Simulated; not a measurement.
# Cu2SO4 (layers cut from the bulk crystal): converging the G0W0 gap

Wanted: a G0W0 gap for Cu2SO4 (layers cut from the bulk crystal) that is converged in bands and cutoff, or an estimate of the limit.

Calculated with an electronic-structure code; G0W0 on PBE, plane waves, PAW.

In doubt: one-shot GW on d or f shells is unsure (steps 2, 3), so the values of those runs are not to be relied on.

### 1. Set-up

The cell holds 14 atoms: 8 O, 4 Cu and 2 S. Cell: a = 5.813 Å, b = 4.424 Å, c = 34.200 Å, α = 90.0°, β = 90.0°, γ = 111.3°. It derives from Cu2SO4. Regions: layer 1, 7 atoms (4 O, 2 Cu and 1 S); layer 2, 7 atoms (4 O, 2 Cu and 1 S). Vacuum lies along c.

The structure was relaxed with PBE-D3(BJ). The runs that relaxed it are not among those shown. The default PAW set here is soft_2. Its files were made with PBE. The Coulomb interaction is cut off across the vacuum.

### 2. 232 empty bands, screening to 25 eV

G0W0 replaces the xc potential by the self-energy, built once from these orbitals. Only a window of levels is corrected, while the sums run over the empty bands that the input names.

File input.yaml:

```yaml
crystal:
  lattice:
    - [5.8120295181, 0.1135284088, 0.0]
    - [-1.68758564, 4.089025637, 0.0]
    - [0.0, 0.0, 34.2]
  atoms:
    - { symbol: O, position: [0.7209735642, 0.5523450063, 0.4196106274] }
    - { symbol: O, position: [0.0426444358, 0.3294639937, 0.4196106274] }
    - { symbol: Cu, position: [0.381809, 0.4409045, 0.4259305225] }
    - { symbol: S, position: [0.881809, 0.4409045, 0.4454471223] }
    - { symbol: Cu, position: [0.381809, 0.9409045, 0.4704097829] }
    - { symbol: O, position: [0.0354047719, 0.7106823088, 0.4718623154] }
    - { symbol: O, position: [0.7282132281, 0.1711266912, 0.4718623154] }
    - { symbol: O, position: [0.5354047719, 0.7106823088, 0.5281376846] }
    - { symbol: O, position: [0.2282132281, 0.1711266912, 0.5281376846] }
    - { symbol: Cu, position: [0.881809, 0.9409045, 0.5295902171] }
    - { symbol: S, position: [0.381809, 0.4409045, 0.5545528777] }
    - { symbol: Cu, position: [0.881809, 0.4409045, 0.5740694775] }
    - { symbol: O, position: [0.2209735642, 0.5523450063, 0.5803893726] }
    - { symbol: O, position: [0.5426444358, 0.3294639937, 0.5803893726] }
  periodic: [true, true, false]
kpoints:
  mp_grid: { grid: [2, 4, 1] }
hamiltonian:
  xc: pbe
scf:
  occupations: { method: fixed }
gw:
  n_empty_bands: 232
  ecut_chi: 25
  qp_bands: [v4, c4]
  qp_kpoints: band_edges
  screening: { model: contour_deformation }
```

Command:

```sh
> dft run input.yaml --threads 4 --pin off --max-ram 17510MiB --backend cpu --events-out ev --progress --plain --runs-dir out
```

Numbers of over 12 decimals in the logs are rounded to 6 here.

The log of the run:

```text
Engine: dft, aarch64-unknown-linux-gnu
Pseudopotentials: kind: paw
Pseudopotential: O, paw, valence charge 6, recommended cutoff 420 eV (normal), O.paw
Pseudopotential: Cu, paw, valence charge 19, recommended cutoff 420 eV (normal), Cu.paw
Pseudopotential: S, paw, valence charge 6, recommended cutoff 420 eV (normal), S.paw
Functional definition: PBE
  parameter kappa = 0.804
  parameter beta = 0.066725
  exchange = pbe_x(kappa = kappa, mu = beta*pi^2/3)
  correlation = pbe_c(beta = beta)
Crystal: 14 atoms, lattice volume = 819.334 Å³
Basis set: ecut = 420 eV, 16071 PW (Γ)
Bands: 82, of which v1, the nominal top of the filled ones, is band 68 counted from 1 (67 counted from 0)
Symmetry: 4 space group operations
Space group: P2/c (ITA 13), of the structure as read, at distance tolerance 9.4e-5 Å
k-points: 6 of 8
Non-local potential: O, projectors of the file, l = 0: 2, l = 1: 2, l = 2: 1
Non-local potential: Cu, projectors of the file, l = 0: 3, l = 1: 2, l = 2: 3, l = 3: 1
Non-local potential: S, projectors of the file, l = 0: 2, l = 1: 2, l = 2: 2
PAW form: soft (Blöchl's): semilocal exchange-correlation on the pseudo side does not see the compensation charge
PAW one-centre angular grid: O, 110 points (default); XC on 64 Gauss nodes
PAW one-centre angular grid: Cu, 590 points (default); XC on 64 Gauss nodes
PAW one-centre angular grid: S, 110 points (default); XC on 64 Gauss nodes
Initial density: superposition of atomic densities (neutral atoms: chi_scale 0, normalization atom), corrected by the library's trained network
Initial wavefunctions: pseudopotential atomic-orbital guess
Functional: x = pbe(κ = 0.804, μ = 0.219515), c = pbe(β = 0.066725)
SCF iter   1: F=—  HF=-32836.254588 eV  |F-HF|=—  |Δ(HF+E_count)|=         —  Δρ=3.36e-3  dr2=6.95e-2  ethr=1.77e-3  ⟨swp⟩=6.5  Hψ=2258  notcnv=0  defer=69
preconditioner: auto → Resta (q_TF=auto, 2.023 Å⁻¹)  ε∞=2.2  [insulator: Δε(μ)=1.758 eV  Ē_g=12.090 eV  n_scr=120 (ndim 8)  ℏωp=13.2 eV  f_vac=0.765  ε∞_Penn≈2.2  vacuum switching on, ρ_ref=1.1e-2 e/Å³]
SCF iter   2: F=—  HF=-32836.252488 eV  |F-HF|=—  |Δ(HF+E_count)|=   2.10e-3  Δρ=3.76e-3  dr2=6.29e-2  ethr=5.11e-5  ⟨swp⟩=3.5  Hψ=1132  notcnv=0  defer=72
SCF iter   3: F=—  HF=-32836.241469 eV  |F-HF|=—  |Δ(HF+E_count)|=   1.10e-2  Δρ=8.95e-4  dr2=4.73e-3  ethr=4.62e-5  ⟨swp⟩=2.3  Hψ=837  notcnv=0  defer=71
SCF iter   4: F=—  HF=-32836.245212 eV  |F-HF|=—  |Δ(HF+E_count)|=   3.74e-3  Δρ=6.32e-4  dr2=2.30e-3  ethr=3.48e-6  ⟨swp⟩=3.2  Hψ=910  notcnv=0  defer=72
SCF iter   5: F=—  HF=-32836.245360 eV  |F-HF|=—  |Δ(HF+E_count)|=   1.48e-4  Δρ=3.85e-4  dr2=9.01e-4  ethr=1.69e-6  ⟨swp⟩=2.3  Hψ=654  notcnv=0  defer=72
SCF iter   6: F=—  HF=-32836.245344 eV  |F-HF|=—  |Δ(HF+E_count)|=   1.61e-5  Δρ=1.59e-4  dr2=1.44e-4  ethr=6.62e-7  ⟨swp⟩=2.0  Hψ=562  notcnv=0  defer=71
SCF iter   7: F=—  HF=-32836.245372 eV  |F-HF|=—  |Δ(HF+E_count)|=   2.76e-5  Δρ=3.74e-5  dr2=7.92e-6  ethr=1.06e-7  ⟨swp⟩=2.2  Hψ=646  notcnv=0  defer=71
SCF iter   8: F=—  HF=-32836.245373 eV  |F-HF|=—  |Δ(HF+E_count)|=   1.75e-6  Δρ=7.91e-6  dr2=4.18e-7  ethr=5.82e-9  ⟨swp⟩=3.2  Hψ=924  notcnv=0  defer=71
SCF iter   9: F=—  HF=-32836.245374 eV  |F-HF|=—  |Δ(HF+E_count)|=   2.28e-7  Δρ=6.47e-6  dr2=3.60e-7  ethr=7.35e-11  ⟨swp⟩=24.7  Hψ=3111  notcnv=0
SCF iter  10: F=-32836.245374 eV  HF=-32836.245374 eV  |F-HF|=9.23e-9  |Δ(HF+E_count)|=   6.08e-8  Δρ=1.70e-6  dr2=1.25e-8  ethr=7.35e-11  ⟨swp⟩=1.2  Hψ=1245  notcnv=0
SCF 1 converged in 10 iterations: F = -32836.245374 eV  dr2 = 1.25e-8
  greatest PAW one-centre occupation: 1.000 electrons in one spin orbital (limit 2), on the Cu atom at site 9 (counted from 0), in its partial waves of l = 0
NSCF: frozen V_eff on 6 k-points
G₀W₀ screening: q 1/6
[... further progress lines ...]
NSCF: frozen V_eff on 1 k-points
SCF converged after 10 iterations
Free energy (F): -32836.245374 eV
Harris-Foulkes:  -32836.245374 eV  (|F-HF|=9.23e-9)
Internal energy: -32836.245374 eV  (E = F + TS)
E sigma→0 (E₀):  -32836.245374 eV
Fermi energy:    -5.264887 eV
--- Per-component energies (eV) ---
  E_band       = -3960.073769
  E_kinetic    = 2841.320722
  E_local      = -462065.154455  (includes V_loc(G=0)·N_el)
  E_nonlocal   = 2042.383860
  E_hartree    = 228387.280986
  E_xc         = -1132.816841
  E_vxc        = -1377.521832  (∫ρ·V_xc dr)
  E_paw        = -9157.593740  (= ΣΔE_a)
  E_vpaw       = -2175.665426  (= ΣTr[D̂ρ^β])
  E_aug_tail   = 0.020676  (compensation charges beyond the density's cutoff)
  E_ewald      = 206248.313417
  E_smearing   = -0.000000  (= −TS)
  E_closure    = -0.000000  (closes the sum)
  Σ components = -32836.245374   (vs F -32836.245374, Δ=0.00e0)
--- Band table (eV; the first three rows and the last of 6) ---
  k-point 0: bands = [... 64 lower, -6.2074, -6.0626, -5.6691, -5.3849, -3.5624, -3.0652, -1.2245 (-1.2245°), -1.1540 (-1.1540°), ... 10 higher]
  k-point 1: bands = [... 64 lower, -6.1409, -6.0287, -5.6609, -5.4537, -3.1191, -2.7586, -1.2070 (-1.2070°), -1.1598 (-1.1598°), ... 10 higher]
  k-point 2: bands = [... 64 lower, -5.9133, -5.8870, -5.8190, -5.7745, -2.7163, -2.1675, -2.1446, -2.0836, ... 10 higher]
  k-point 5: bands = [... 64 lower, -5.8685, -5.8685, -5.7092, -5.7092, -2.6773, -2.6773, -1.8208, -1.8208, ... 10 higher]
  ° read free of the cell's end (the report's vacuum.weakly_bound_levels)
  °? not known for the slab's own: over its row's bound_up_to_ev there, or no deeper under its free states than its continued_xc_part_ev in size
--- G₀W₀: contour deformation, 7 samples at zero and on the imaginary axis and 1 off it, 8 q-points, 232 empty bands' worth ---
  eigenvalues of the whole cell's RPA ε∞ on this k-mesh (on a slab, of 1 + 4πα/V) = 1.1551, 1.6141, 1.6838; static W/v taken at q = 0 is 0.710961
  gw.qp_kpoints: band_edges: 6 of 6 stored k-points solved, in 1 pass; an edge of the gap read off the rows below is read off those points alone
  `?` marks the rows in doubt; gw_qp.tsv's column doubts and the gw_qp event give each row's grounds
    ik  band        ε_KS         Σx   Σc(E_QP)       V_xc       Z   E_QP_lin       E_QP  E_QP is
     0    65     -6.2074   -45.6717     7.2831   -36.1779  0.6737    -8.8747    -8.4182  root ?
     0    66     -6.0626   -44.8943     7.1121   -35.5754  0.6812    -8.6963    -8.2693  root ?
     0    67     -5.6691   -42.1476     5.4782   -34.8652  0.6996    -7.6777    -7.4733  root ?
     0    68     -5.3849   -41.2613     5.1889   -34.2611  0.7161    -7.3741    -7.1963  root ?
     0    69     -3.5624   -20.1654    -2.5799   -23.8263  0.7784    -2.4571    -2.4814  root
     0    70     -3.0652   -17.1748    -2.8694   -21.2631  0.7787    -1.8044    -1.8463  root
     0    71     -1.2245    -6.1989    -2.5570    -9.7463  0.8216    -0.2105    -0.2341  root
     0    72     -1.1540    -6.9021    -2.6372   -10.6144  0.8131    -0.0525    -0.0790  root
     1    65     -6.1409   -45.0469     7.1278   -35.7198  0.6781    -8.7750    -8.3402  root ?
     1    66     -6.0287   -44.6089     6.9504   -35.4704  0.6846    -8.6290    -8.2170  root ?
     1    67     -5.6609   -42.2016     5.4673   -34.9231  0.7022    -7.6737    -7.4722  root ?
     1    68     -5.4537   -40.9354     5.1529   -33.9994  0.7154    -7.4089    -7.2368  root ?
     1    69     -3.1191   -18.5148    -2.7397   -22.4040  0.7762    -1.9350    -1.9696  root
     1    70     -2.7586   -15.7273    -2.9648   -19.9476  0.7775    -1.4516    -1.5031  root
     1    71     -1.2070    -8.5760    -3.3088   -13.1469  0.7740     0.1032     0.0551  root
     1    72     -1.1598    -8.6559    -3.3085   -13.1940  0.7764     0.1198     0.0699  root
     2    65     -5.9133   -41.9551     5.9506   -34.0894  0.6929    -8.0960    -7.8283  root ?
     2    66     -5.8870   -43.9182     6.2687   -35.5845  0.6932    -8.2613    -7.9520  root ?
     2    67     -5.8190   -43.3318     6.0947   -35.1970  0.6988    -8.1524    -7.8592  root ?
     2    68     -5.7745   -39.7779     5.4589   -32.4860  0.7054    -7.8249    -7.6075  root ?
     2    69     -2.7163   -13.1077    -3.1519   -17.5606  0.7835    -1.3609    -1.4153  root
     2    70     -2.1675   -13.3898    -2.9608   -17.5089  0.7741    -0.9553    -1.0092  root
     2    71     -2.1446   -13.5953    -3.3268   -18.2045  0.7678    -0.7960    -0.8622  root
     2    72     -2.0836   -11.8708    -2.9566   -16.0082  0.7782    -0.8511    -0.9027  root
     3    65     -6.1725   -46.0405     7.3364   -36.4609  0.6746    -8.8863    -8.4157  root ?
     3    66     -6.1725   -46.0405     7.3364   -36.4609  0.6746    -8.8863    -8.4157  root ?
     3    67     -5.2649   -40.8135     4.9621   -34.1124  0.7218    -7.1590    -7.0038  root ?
     3    68     -5.2649   -40.8135     4.9621   -34.1124  0.7218    -7.1590    -7.0038  root ?
     3    69     -2.2513   -18.8096    -3.0986   -23.1862  0.7578    -0.9087    -0.9733  root
     3    70     -2.2513   -18.8096    -3.0986   -23.1862  0.7578    -0.9087    -0.9733  root
     3    71     -1.2178    -7.5332    -3.1026   -11.8975  0.8075     0.0871     0.0438  root
     3    72     -1.2178    -7.5332    -3.1026   -11.8975  0.8075     0.0871     0.0438  root
     4    65     -6.1027   -44.8563     7.0099   -35.6461  0.6801    -8.7240    -8.3031  root ?
     4    66     -6.0945   -44.7564     6.9782   -35.5726  0.6835    -8.7149    -8.3001  root ?
     4    67     -5.5225   -41.6044     5.3258   -34.4781  0.7090    -7.5097    -7.3230  root ?
     4    68     -5.3509   -41.1929     5.1505   -34.2466  0.7183    -7.3199    -7.1466  root ?
     4    69     -2.6124   -17.4591    -2.9724   -21.6903  0.7717    -1.3046    -1.3535  root
     4    70     -2.3927   -16.5637    -3.0463   -20.8952  0.7684    -1.0481    -1.1076  root
     4    71     -1.2687    -7.0226    -3.0280   -11.0903  0.7925    -0.1965    -0.2290  root
     4    72     -1.1564    -6.9693    -3.0005   -11.1686  0.8038     0.0830     0.0425  root
     5    65     -5.8685   -42.9358     6.1005   -34.8281  0.6962    -8.1692    -7.8757  root ?
     5    66     -5.8685   -42.9358     6.1005   -34.8281  0.6962    -8.1692    -7.8757  root ?
     5    67     -5.7092   -40.9522     5.7328   -33.2921  0.7055    -7.8852    -7.6365  root ?
     5    68     -5.7092   -40.9522     5.7328   -33.2921  0.7055    -7.8852    -7.6365  root ?
     5    69     -2.6773   -12.2303    -2.9856   -16.4201  0.7869    -1.4287    -1.4730  root
     5    70     -2.6773   -12.2303    -2.9856   -16.4201  0.7869    -1.4287    -1.4730  root
     5    71     -1.8208   -13.3640    -3.2532   -17.9010  0.7657    -0.4729    -0.5370  root
     5    72     -1.8208   -13.3640    -3.2532   -17.9010  0.7657    -0.4729    -0.5370  root
```

Elapsed: 2.1 min, on 4 threads of Arm Neoverse V1, shared host; peak memory 3.3 GiB; 8.3 min of CPU time.

Numbers from this step:

| Property | Result |
| --- | --- |
| bands summed | 300 |
| plane waves in the screening matrix | 243 |
| q-points in the mesh | 8 |
| G0W0 gap on the mesh | 4.522 eV |
| k of the valence top | -0.5, 0, 0 |
| k of the conduction bottom | 0, 0, 0 |
| starting gap on the mesh | 1.703 eV |
| Z at the valence top | 0.7218 |
| Z at the conduction bottom | 0.7784 |
| least direct G0W0 gap on the computed points | 4.715 eV |

The gap on the mesh goes from 1.70 eV to 4.52 eV, a correction of +2.82 eV. The program marks an edge row as in doubt. Between the two edge states, bare exchange in place of the xc potential would open the gap by 10.36 eV, and correlation takes back 7.54 eV.

### 3. 561 empty bands, screening to 45 eV

Another rung: the empty bands reach about as high as the screening cutoff, so the two stay in balance.

Edit input.yaml of step 2 so:

```diff
@@ -27,5 +27,6 @@
   occupations: { method: fixed }
+  convergence: { dr2_threshold: 1.0e-10 }
 gw:
-  n_empty_bands: 232
-  ecut_chi: 25
+  n_empty_bands: 561
+  ecut_chi: 45.0
   qp_bands: [v4, c4]
```

The log of the run:

```text
[...]
Crystal: 14 atoms, lattice volume = 819.334 Å³
Basis set: ecut = 420 eV, 16071 PW (Γ)
Bands: 82, of which v1, the nominal top of the filled ones, is band 68 counted from 1 (67 counted from 0)
[... 1 set-up line as in the run before ...]
[...]
k-points: 6 of 8
[...]
SCF iter   1: F=—  HF=-32836.254588 eV  |F-HF|=—  |Δ(HF+E_count)|=         —  Δρ=3.36e-3  dr2=6.95e-2  ethr=1.77e-3  ⟨swp⟩=6.5  Hψ=2258  notcnv=0  defer=69
[...]
SCF iter  14: F=-32836.245374 eV  HF=-32836.245374 eV  |F-HF|=2.18e-10  |Δ(HF+E_count)|=  3.49e-10  Δρ=7.70e-8  dr2=3.19e-11  ethr=1.00e-12  ⟨swp⟩=23.7  Hψ=2832  notcnv=0
SCF 1 converged in 14 iterations: F = -32836.245374 eV  dr2 = 3.19e-11
[...]
NSCF: frozen V_eff on 6 k-points
G₀W₀ screening: q 1/6
[... further progress lines ...]
[...]
SCF converged after 14 iterations
Free energy (F): -32836.245374 eV
[...]
Internal energy: -32836.245374 eV  (E = F + TS)
E sigma→0 (E₀):  -32836.245374 eV
Fermi energy:    -5.264850 eV
[...]
--- Band table (eV; the first three rows and the last of 6) ---
  k-point 0: bands = [... 64 lower, -6.2074, -6.0626, -5.6690, -5.3849, -3.5623, -3.0652, -1.2245 (-1.2246°), -1.1540 (-1.1540°), ... 10 higher]
  k-point 1: bands = [... 64 lower, -6.1409, -6.0287, -5.6609, -5.4537, -3.1190, -2.7586, -1.2070 (-1.2070°), -1.1598 (-1.1598°), ... 10 higher]
  k-point 2: bands = [... 64 lower, -5.9132, -5.8870, -5.8189, -5.7744, -2.7162, -2.1675, -2.1446, -2.0835, ... 10 higher]
[...]
0    68     -5.3849   -41.2613     5.7528   -34.2611  0.6956    -6.7010    -6.6323  root
     0    69     -3.5623   -20.1655    -2.4648   -23.8263  0.7675    -2.3374    -2.3662  root
     0    70     -3.0652   -17.1748    -2.8099   -21.2632  0.7703    -1.7439    -1.7868  root
     0    71     -1.2245    -6.1983    -2.5880    -9.7455  0.8211    -0.2440    -0.2654  root
     0    72     -1.1540    -6.9015    -2.6974   -10.6135  0.8129    -0.1163    -0.1394  root
     1    65     -6.1409   -45.0469     7.7739   -35.7198  0.6579    -7.8804    -7.6941  root ?
     1    66     -6.0287   -44.6089     7.5925   -35.4704  0.6643    -7.7436    -7.5747  root ?
     1    67     -5.6609   -42.2016     6.0170   -34.9231  0.6823    -7.0092    -6.9224  root
     1    68     -5.4537   -40.9354     5.6990   -33.9995  0.6954    -6.7601    -6.6907  root
[...]
2    65     -5.9132   -41.9551     6.4925   -34.0894  0.6742    -7.4061    -7.2864  root ?
     2    66     -5.8870   -43.9181     6.8739   -35.5845  0.6736    -7.4759    -7.3468  root ?
     2    67     -5.8189   -43.3318     6.6945   -35.1970  0.6792    -7.3773    -7.2592  root ?
     2    68     -5.7744   -39.7780     5.9705   -32.4860  0.6875    -7.1987    -7.0959  root ?
[...]
5    65     -5.8685   -42.9358     6.6843   -34.8281  0.6768    -7.4141    -7.2918  root ?
     5    66     -5.8685   -42.9358     6.6843   -34.8281  0.6768    -7.4141    -7.2918  root ?
     5    67     -5.7092   -40.9522     6.2850   -33.2922  0.6867    -7.1933    -7.0843  root ?
     5    68     -5.7092   -40.9522     6.2850   -33.2922  0.6867    -7.1933    -7.0843  root ?
     5    69     -2.6773   -12.2303    -3.0369   -16.4201  0.7822    -1.4875    -1.5243  root
     5    70     -2.6773   -12.2303    -3.0369   -16.4201  0.7822    -1.4875    -1.5243  root
     5    71     -1.8208   -13.3640    -3.2892   -17.9010  0.7608    -0.5161    -0.5730  root
     5    72     -1.8208   -13.3640    -3.2892   -17.9010  0.7608    -0.5161    -0.5730  root
```

Elapsed: 7.1 min, on 4 threads; peak memory 7.6 GiB.

This step gave:

```
bands summed                                 : 629
plane waves in the screening matrix          : 571
q-points in the mesh                         : 8
G0W0 gap on the mesh                         : 4.103 eV
k of the valence top                         : -0.5, 0, 0
k of the conduction bottom                   : 0, 0, 0
starting gap on the mesh                     : 1.703 eV
Z at the valence top                         : 0.7016
Z at the conduction bottom                   : 0.7675
least direct G0W0 gap on the computed points : 4.266 eV
```

Against the run with 2×4×1 mesh, 232 empty bands, screening to 25 eV, the gap moves by −0.42 eV.

### 4. Convergence and cost

Times are wall times on 4 threads of Arm Neoverse V1, shared host, good to a factor of about two.

| mesh | files | frequency | bands summed | cutoff (eV) | start (eV) | G0W0 (eV) | time | host memory (GiB) |
| --- | --- | --- | --- | --- | --- | --- | --- | --- |
| 2×4×1 | default PAW | contour deformation | 300 | 25 | 1.703 | 4.522 | 2.1 min | 3.3 |
| 2×4×1 | default PAW | contour deformation | 629 | 45 | 1.703 | 4.103 | 7.1 min | 7.6 |

The parts of the quasiparticle energy at the two band edges (eV; QP = start + Σx + Σc − Vxc):

| run | edge | start | Σx | Σc | Vxc | Z | QP |
| --- | --- | --- | --- | --- | --- | --- | --- |
| 300 bands | valence top | -5.26 | -40.81 | 4.96 | -34.11 | 0.72 | -7.00 |
| 300 bands | conduction bottom | -3.56 | -20.17 | -2.58 | -23.83 | 0.78 | -2.48 |
| 629 bands | valence top | -5.26 | -40.81 | 5.50 | -34.11 | 0.70 | -6.47 |
| 629 bands | conduction bottom | -3.56 | -20.17 | -2.46 | -23.83 | 0.77 | -2.37 |

### 5. What came out

```yaml
300_bands_25_ev: 4.522 eV
629_bands_45_ev: 4.103 eV
mesh_and_start: 2×4×1, PBE
```

What this shows: From 300 to 629 bands the gap moves by −0.42 eV while the time grows 3.4-fold. Σc changes by +0.53 eV at the valence top and +0.12 eV at the conduction bottom, so the valence edge carries most of the change. Mesh or cutoff lie under what a gap needs, so these runs test behaviour and cost; their gaps are not to be quoted. The mesh in the plane is coarse for a sheet; gap and any exciton binding can still move on denser ones. A d shell, filled or nearly so, lies near the gap. One-shot GW converges very slowly in bands there, not always from below, and on a semilocal start the gap tends to come out low; starts rich in exact exchange can overshoot instead.

[Paths, hosts, dates, memory and timing lines, banners, echoed tables and standing remarks are left out of the program output.]

[Logs are printed without paths, hosts, clocks, repeated set-up lines and the standing remarks that a program may print on its own settings, such as how far it seeks lower states.]

[Runs of the session that timed out or met a known fault of the program may be left out.]

[Cells called generated may have been cut or substituted from an entry of the Crystallography Open Database or the Materials Project.]

[Hosts, paths, dates, database ids (printed as entryN), source tags and the programs' standing remarks are cut or masked in the printed files.]
